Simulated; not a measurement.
# V_O (+1) in a 72-atom cell of ZnO (P6_3mc), part 2 of 2

One charge state (+1) of a vacancy in ZnO (P6_3mc), run in a cell of 72 host atoms with 1 O taken out.

Plane-wave PAW DFT, r2SCAN; relaxation and single points of a defect supercell at fixed charge in a uniform background.

So far: Set-up; Geometry, r2SCAN.

## Step 3: Single point

Level of this step: plane-wave PAW DFT, r2SCAN; single point of a charged defect supercell on the structure relaxed with r2SCAN; PAW set soft_1.

Defect states can disperse in a cell of this size, so the energy is taken again at a 2×2×2 shifted mesh, on the relaxed structure. This run also reports how far each state near the gap is spread, and the spin density at the nuclei.

The sampling is now a 2×2×2 shifted mesh.

The input, qp1_M1.point/input.yaml:

```yaml
crystal:
  checkpoint: "../qp1_M1.relax.run"
  host: checkpoint
total_charge: 1
basis:
  ecutwfc: 500
  xc_grid: 2
hamiltonian:
  xc: r2scan
  pseudopotentials: { kind: paw, paw: { folder: soft_1 } }
kpoints:
  mp_grid: { grid: [2, 2, 2], shift: [0.5, 0.5, 0.5] }
magnetization:
  spin_polarized: true
  initial_magnetization: 1
  spin_locking: { lock_magnetization: hard }
scf:
  occupations: { method: fermi_dirac, width: 0.01 }
  max_iter: 80
output:
  forces: true
  eigenvalues: true
  charged_corrections:
    epsilon: [5.3, 5.3, 5.34]
    static_epsilon: [10.07, 10.07, 10.93]
    defect_position: [0.555556, 0.444444, 0.439946]
  eigenstates: { localisation: true }
  populations: true
  efg: {}
  band_densities: [{ bands: [v1, v1] }, { bands: [c1, c1] }]
  write_density: true
  write_potential: true
  volumetric_format: npy
  elf: true
checkpoint:
  read: "../qp1_M1.relax.run"
  write: "../qp1_M1.point.run"
  compress: false
  write_wavefunctions: false
  write_every: 100000
```

Command:

```sh
dft run input.yaml --threads 4 --pin off --max-ram 15073MiB --backend cpu --events-out ev --progress --plain --runs-dir out
```

Numbers of over 12 decimals in the logs are rounded to 6 here.

Log:

```text
[...]
crystal.checkpoint: the structure is that of <dir>, a `relax` run, at its step 5: its result, under r2scan at a charge of 1 e; 71 atoms read, 0 with a starting moment; crystal.structure_sha256 for this input is
[...]
Crystal: 71 atoms, lattice volume = 889.086 Å³
Basis set: ecut = 500 eV, 22617 PW (Γ), exchange–correlation on 144×144×160 points (8 copies of the dense FFT grid, shifted against one another)
Bands: 392, of which v1, the nominal top of the filled ones, is band 321 counted from 1 (320 counted from 0)
Symmetry: 1 space group operations
[...]
k-points: 4 of 8 (time reversal used)
[...]
Stability of the state it starts from, as read at its close in the collinear treatment: not read, because the mixer in use, unlike msr1, does not test its closes by its own steps (another_mixer); its run was given moments
Starting moments: Σ|m| = 1 μB on 71 of 71 sites; this step starts from the density that it was given
[...]
SCF iter  11: F=-139653.702993 eV  HF=-139653.702993 eV  |F-HF|=1.44e-8  |Δ(HF+E_count)|=   1.55e-8  Δρ=7.49e-7 (↑6.32e-7 ↓7.49e-7)  dr2=1.29e-8  dr2_τ=6.59e-11  dr2_m=4.76e-10  M=1.000 μB ∫|m|=1.072 μB  ethr=9.73e-12  ⟨swp⟩=7.5  Hψ=18403  notcnv=0
SCF 1 converged in 11 iterations: F = -139653.702993 eV  dr2 = 1.29e-8
[...]
this state was not tested for a lower state beside it, because the mixer in use, unlike msr1, does not test its closes by its own steps (another_mixer; see scf.mixing.algorithm and scf.lower_state_search)
SCF converged after 11 iterations
Magnetization: 1.0000 μB (321.0000 up, 320.0000 down)
Absolute magnetization: 1.0861 μB (∫|ρ↑−ρ↓|, with the PAW one-centre terms)
[...]
Per-site moments (μB) at R_I (Å): [(0.000223478, 0.820628), (0.000418319, 0.822370), (0.023010, 0.805270), [... 68 left out ...]
Free energy (F): -139653.702993 eV
[...]
Internal energy: -139653.702993 eV  (E = F + TS)
E sigma→0 (E₀):  -139653.702993 eV
Fermi energy:    7.527146 (↑ 7.913636, ↓ 6.903810) eV
[...]
--- Forces (eV/Å), atoms counted from 1 ---
  atom   1  Zn    -0.01890182    -0.00736852    -0.00461368
  atom   2  Zn     0.00841399    -0.00610863     0.00609958
  [... 25 atoms left out ...]
  atom  28  O      0.00642021     0.02768515     0.02195015
  [... 1 atom left out ...]
  atom  30  Zn    -0.00068704    -0.07036315     0.01901321
  [... 1 atom left out ...]
  atom  32  O      0.00900587     0.00962921    -0.02824229
  atom  33  Zn     0.00155331    -0.00167472    -0.08320213
  [... 1 atom left out ...]
  atom  35  O      0.01821852    -0.01677275     0.02612549
  [... 1 atom left out ...]
  atom  37  Zn    -0.07470467     0.04499802     0.02727696
  [... 1 atom left out ...]
  atom  39  O      0.02341090    -0.00834127    -0.03483143
  [... 19 atoms left out ...]
  atom  59  O     -0.02213919    -0.01715766     0.01508284
  [... 1 atom left out ...]
  atom  61  Zn     0.05869026     0.03583399     0.01464192
  [... 1 atom left out ...]
  atom  63  O     -0.00467500    -0.01369288    -0.03214352
  [... 8 atoms left out ...]
  max |Σ_I F_I| component: 3.01e-2 eV/Å
--- PAW observables at the nuclei: V_zz in 10²¹ V/m², potentials from the cell's mean, atoms counted from 1 ---
  [... 54 lines on atoms farther from the defect left out ...]
  atom  28  O  V_zz =    +1.262432   η = 0.1959   by run symmetry: allowed
            electrostatic potential = -623.023033 V   contact ρ = 2155.855617 e/Å³   contact ρ_s (e/Å³): all electrons +0.181688, valence +0.213412
  [... 2 lines on atoms farther from the defect left out ...]
  atom  30  Zn V_zz =   +12.646148   η = 0.0250   by run symmetry: allowed
[...]
atom  32  O  V_zz =    +1.000829   η = 0.7163   by run symmetry: allowed
[...]
atom  33  Zn V_zz =   +14.449728   η = 0.0008   by run symmetry: allowed
[...]
atom  35  O  V_zz =    +1.280672   η = 0.1934   by run symmetry: allowed
[...]
atom  37  Zn V_zz =   +12.319195   η = 0.0271   by run symmetry: allowed
[...]
atom  39  O  V_zz =    +0.996097   η = 0.6922   by run symmetry: allowed
[...]
atom  59  O  V_zz =    +1.268159   η = 0.1885   by run symmetry: allowed
[...]
atom  61  Zn V_zz =   +12.692220   η = 0.0242   by run symmetry: allowed
[...]
atom  63  O  V_zz =    +0.999902   η = 0.7190   by run symmetry: allowed
[...]
F Makov-Payne    = n/a  (the rows are of the electrons' constant alone; dft place-levels tells what screens the charge)
[...]
--- Band table (eV; the first three rows and the last of 8) ---
[...]
[... further k-points left out ...]
--- Löwdin populations: 71 sites ---
  site symbol       q [e]    m [muB]
     0     Zn     10.5241     0.0014
     1     Zn     10.5255     0.0010
  [... 25 atoms left out ...]
    27      O      7.2971     0.0213
  [... 1 atom left out ...]
    29     Zn     10.6666     0.1037
  [... 1 atom left out ...]
    31      O      7.2967     0.0259
    32     Zn     10.6371     0.0700
  [... 1 atom left out ...]
    34      O      7.2972     0.0215
  [... 1 atom left out ...]
    36     Zn     10.6719     0.1099
  [... 1 atom left out ...]
    38      O      7.2969     0.0265
  [... 19 atoms left out ...]
    58      O      7.2971     0.0212
  [... 1 atom left out ...]
    60     Zn     10.6659     0.1028
  [... 1 atom left out ...]
    62      O      7.2967     0.0258
  [... 8 atoms left out ...]
  spilling = 0.009320 (of n_electrons = 641.000000)
--- Band densities, each state counted as filled ---
  window                                       electrons  max residual (eV)  cut levels
  bands: [v1, v1]                    1.000000 + 1.000000             2.4e-4           0
  bands: [c1, c1]                    1.000000 + 1.000000             2.8e-4           0
```

Wall time 8.1 min (4 threads of Arm Neoverse V2, shared host); peak memory 8.5 GiB.

In the SCF lines HF is the Harris–Foulkes energy and dr2 the Hartree energy of the density residual, in eV; the loop may stop once dr2 is under the threshold and the program's other checks hold. Hψ counts applications of the Hamiltonian.

Under r2SCAN at a 2×2×2 shifted mesh the largest force component on this structure is 0.08 eV/Å.

From eigenstates.tsv, first k-point; energies on the run's zero. The participation number counts the atoms that a state is spread over, of 71; bands count from 0.

| spin | band | energy (eV) | occupation | participation | largest share on | share |
| --- | --- | --- | --- | --- | --- | --- |
| down | 314 | 5.721 | 1.00 | 46.3 | O71 | 0.05 |
| down | 315 | 5.779 | 1.00 | 53.1 | O15 | 0.04 |
| down | 316 | 5.796 | 1.00 | 52.6 | O62 | 0.04 |
| down | 317 | 5.799 | 1.00 | 51.1 | O31 | 0.04 |
| down | 318 | 5.928 | 1.00 | 53.4 | O50 | 0.03 |
| down | 319 | 5.998 | 1.00 | 50.4 | O23 | 0.04 |
| down | 320 | 8.058 | 0.00 | 18.1 | Zn37 | 0.12 |
| down | 321 | 8.918 | 0.00 | 55.8 | Zn61 | 0.05 |
| down | 322 | 9.462 | 0.00 | 55.5 | Zn37 | 0.05 |
| down | 323 | 9.550 | 0.00 | 51.6 | Zn33 | 0.05 |
| down | 324 | 10.131 | 0.00 | 55.7 | Zn18 | 0.04 |
| up | 315 | 5.766 | 1.00 | 52.5 | O15 | 0.04 |
| up | 316 | 5.786 | 1.00 | 51.4 | O62 | 0.03 |
| up | 317 | 5.788 | 1.00 | 50.9 | O31 | 0.04 |
| up | 318 | 5.916 | 1.00 | 52.9 | O50 | 0.03 |
| up | 319 | 5.987 | 1.00 | 49.3 | O23 | 0.04 |
| up | 320 | 7.358 | 1.00 | 13.0 | Zn37 | 0.14 |
| up | 321 | 8.798 | 0.00 | 64.1 | Zn61 | 0.04 |
| up | 322 | 9.415 | 0.00 | 52.7 | Zn37 | 0.06 |
| up | 323 | 9.485 | 0.00 | 49.4 | Zn33 | 0.05 |
| up | 324 | 10.076 | 0.00 | 55.9 | Zn18 | 0.04 |
| up | 325 | 10.310 | 0.00 | 30.7 | Zn33 | 0.10 |

Under r2SCAN at the first k-point of a 2×2×2 shifted mesh, the highest filled state is spin up, spread over 13 of 71 atoms, and the lowest empty one, 0.70 eV above it, is spin down, spread over 18 of 71 atoms.

Valence electrons by atom (Löwdin), nearest atoms first, with the excess over far atoms of the same element, which can also hold differences between inequivalent host sites (the log counts sites from 0):

| atom | distance from the centre (Å) | electrons | excess |
| --- | --- | --- | --- |
| Zn37 | 2.16 | 10.672 | 0.144 |
| Zn61 | 2.17 | 10.666 | 0.138 |
| Zn30 | 2.17 | 10.667 | 0.139 |
| Zn33 | 2.27 | 10.637 | 0.110 |
| O63 | 3.26 | 7.297 | -0.006 |
| O32 | 3.26 | 7.297 | -0.006 |
| O39 | 3.26 | 7.297 | -0.005 |
| O59 | 3.26 | 7.297 | -0.005 |

The atoms' spheres hold 0.42 of the 1 μB, none over 0.03 μB.

Contact couplings A = (2/3) μ0 ge μB gN μN ρs / (2S h), for each element's most abundant magnetic isotope:

| atom | isotope | distance from the centre (Å) | contact spin density (e/Å³) | A (MHz) |
| --- | --- | --- | --- | --- |
| Zn37 | 67Zn | 2.16 | 2.04 | 84.8 |
| Zn30 | 67Zn | 2.17 | 1.82 | 75.7 |
| Zn61 | 67Zn | 2.17 | 1.80 | 74.7 |
| Zn33 | 67Zn | 2.27 | 0.790 | 32.8 |
| O39 | 17O | 3.26 | 0.254 | -22.8 |
| O32 | 17O | 3.26 | 0.245 | -22.0 |
| O63 | 17O | 3.26 | 0.243 | -21.9 |
| O11 | 17O | 3.28 | 0.231 | -20.7 |
| O42 | 17O | 3.28 | 0.230 | -20.7 |
| O27 | 17O | 3.28 | 0.223 | -20.1 |

Spin density in the ac plane at fractional y = 0.444, through the centre, with atoms of Zn and O within 0.45 Å of it.

Ten even steps from '_' (-0.001 e/Å³) to '@' (0.054 e/Å³), each cell a mean:
```
____________..__________________________________....____
____________....________________________________....____
________________________________________________________
________________________________________________________
________________________________________________________
________________________________________________________
________________________________________________________
________________________________________________________
________________________________________________________
__________________________............__________________
____________________..::::----====----::..______________
____________________..--==++********++--::..____________
________..::--++..__..--++**########++==::..__::**::..__
________..==**@@::__..::==**######**++--::____==@@++--..
______________..______..--==++****++==::..______..______
______________________..::--======--::..________________
________________________....::::::::..__________________
____________________________..--::..____________________
____________________________..==--______________________
______________________________..________________________
________________________________________________________
________________________________________________________
________________________________________________________
________________________________________________________
```
Columns run along a (9.9 Å), rows up along c (10.6 Å). Atoms in or near the plane, at fractional coordinates: Zn at (0.22, 0.25), O at (0.22, 0.44), Zn at (0.22, 0.75), O at (0.22, 0.94), Zn at (0.56, 0.23), Zn at (0.56, 0.75), O at (0.55, 0.94), Zn at (0.89, 0.25), O at (0.89, 0.44), Zn at (0.89, 0.75), O at (0.89, 0.94).

Valence density in the ac plane at fractional y = 0.444, through the centre, with atoms of Zn and O within 0.45 Å of it. It is the smooth field of the valence electrons, not physical close to the nuclei.

Ten steps, logarithmic in the rise over the least value, from '_' (0 e/Å³) to '@' (29 e/Å³), each cell a mean:
```
........--++**++--........::==**++==..........--++**==::
..____..--****++--..____..::++****==..______..==****++::
________::======::________..--====::..______..::====--..
________..::::::..__________..::::..__________..::::..__
________::==++==..________..--++==::__________::==++--..
..____..--%%@@##--..____..::**@@@@++..______..==@@@@**::
........::##%%**::........::++%%##==..........--##%%++::
..........::--::............::--::..............::--::..
__..____________________________________________________
________________________________________________________
________________________________________________________
..........::--::........________________......::----::..
........--++**++--....____________________....--++**==::
..____..--******--..________________________..==****++::
________::======::__________________________..::====--..
________..::::....____________________________..::::..__
________..==++==..__________..::::..__________::==++--..
______..--%%@@##--..______..++####--..______..==@@@@**::
........--##%%**::........::**@@@@++..........==%%%%++::
..........::--::............--**++--............::--::..
______________________..____......______..______________
________________________________________________________
________________________________________________________
..........::--::............::--::..............::--::..
```
Columns run along a (9.9 Å), rows up along c (10.6 Å). Atoms in or near the plane, at fractional coordinates: Zn at (0.22, 0.25), O at (0.22, 0.44), Zn at (0.22, 0.75), O at (0.22, 0.94), Zn at (0.56, 0.23), Zn at (0.56, 0.75), O at (0.55, 0.94), Zn at (0.89, 0.25), O at (0.89, 0.44), Zn at (0.89, 0.75), O at (0.89, 0.94).

ELF in the ac plane at fractional y = 0.444, through the centre, with atoms of Zn and O within 0.45 Å of it. It is the smooth field of the valence electrons, not physical close to the nuclei.

Ten even steps from '0' (0.00) to '9' (0.79), each cell a mean:
```
1113998993112798895111598897
2114986894113896796112697698
2013799973002699985101589996
0001233321000233321000123332
1001100111001110011000110011
1321100011231100001232100001
3652100012563100001464110001
4763111113674111112575211111
3542111112443111112444211111
1111000001111100001111000000
1111123211111122221111113321
1111589851112246542111268873
1113898993112367753111598897
2114986895112478763112797698
2003799983111355542101589996
0001233321001122221000133332
1111110111111111111111110011
1321100011232100011232100001
3652100012563100001464100001
4763111113664110012575211111
3442111112443111111454211111
1111000001111000000111000000
1111123211111123311111113321
1111589851111389862111268973
```
Columns run along a (9.9 Å), rows up along c (10.6 Å). Atoms in or near the plane, at fractional coordinates: Zn at (0.22, 0.25), O at (0.22, 0.44), Zn at (0.22, 0.75), O at (0.22, 0.94), Zn at (0.56, 0.23), Zn at (0.56, 0.75), O at (0.55, 0.94), Zn at (0.89, 0.25), O at (0.89, 0.44), Zn at (0.89, 0.75), O at (0.89, 0.94).

From the caveats of place-levels on the r2SCAN run of this state at a 2×2×2 shifted mesh, each cut to its opening words:

- charge +1 (1 μB): it parts from the run at its places by a charge that spreads by about 1.7 Å along one vector (1.5 Å or more is wide), by its potential at epsilon [5.3, 5.3, [...]
- charge +1 (1 μB): flagged: stability check not made

## Step 4: What came out

* charge: +1
* total moment: 1.00 μB, locked in the input
* energy gained in the first finished relaxation of this state as set up: 1.37 eV, from the randomly displaced start
* largest displacement from the ideal sites: 0.25 Å
* atoms nearest to the centre: Zn 2.16, Zn 2.17, Zn 2.17, Zn 2.27, O 3.26, O 3.26, O 3.26, O 3.26, O 3.27, O 3.27, O 3.27, O 3.28, O 3.28, O 3.28 Å
* highest filled state at the first k-point: spin up, spread over 13 of 71 atoms
* lowest empty state at the first k-point: 0.70 eV above it, spin down, spread over 18 of 71 atoms
* largest contact hyperfine coupling: 85 MHz (67Zn, Zn37)

**Reading.** At charge +1 the cell relaxes by 1.37 eV from its start (a figure that depends in part on that start) in its first finished relaxation; after the last one (r2SCAN) atoms stand up to 0.25 Å from the ideal sites; at the first k-point the highest filled state is spread over 13 of 71 atoms and the lowest empty one lies 0.70 eV above it. place-levels (r2SCAN) holds charge +1 at 1 μB, and puts (+2/+1) at 1.32 eV (no change of the lowest state) and (+1/0) at 0.93 eV (no change of the lowest state) above the valence top, with a gap of 1.17 eV. The energy fell by 1.365 eV from the randomly displaced start; against the sites as typed, Zn33 ends farthest off, by 0.25 Å, once the mean shift is taken out. Against a neutral run at the same places, place-levels reads the difference in charge as wide (1.75 Å where it is widest against the cell, wide from 1.48 Å); the carrier so read can be that of either run. What this leaves open: r2SCAN makes the gap too small and tends to spread out bound carriers.

[Logs are printed without paths, hosts, clocks, repeated set-up lines and the standing remarks that a program may print on its own settings, such as how far it seeks lower states.]

[Hosts, paths, dates, database ids (printed as entryN), source tags and the programs' standing remarks are cut or masked in the printed files.]

[A defect's name tells the site on which it was built; relaxed atoms can leave that site.]

[For some hosts the program warned that the k-mesh of the response run may be too coarse for force constants and the static dielectric constant; such warnings are not shown here.]
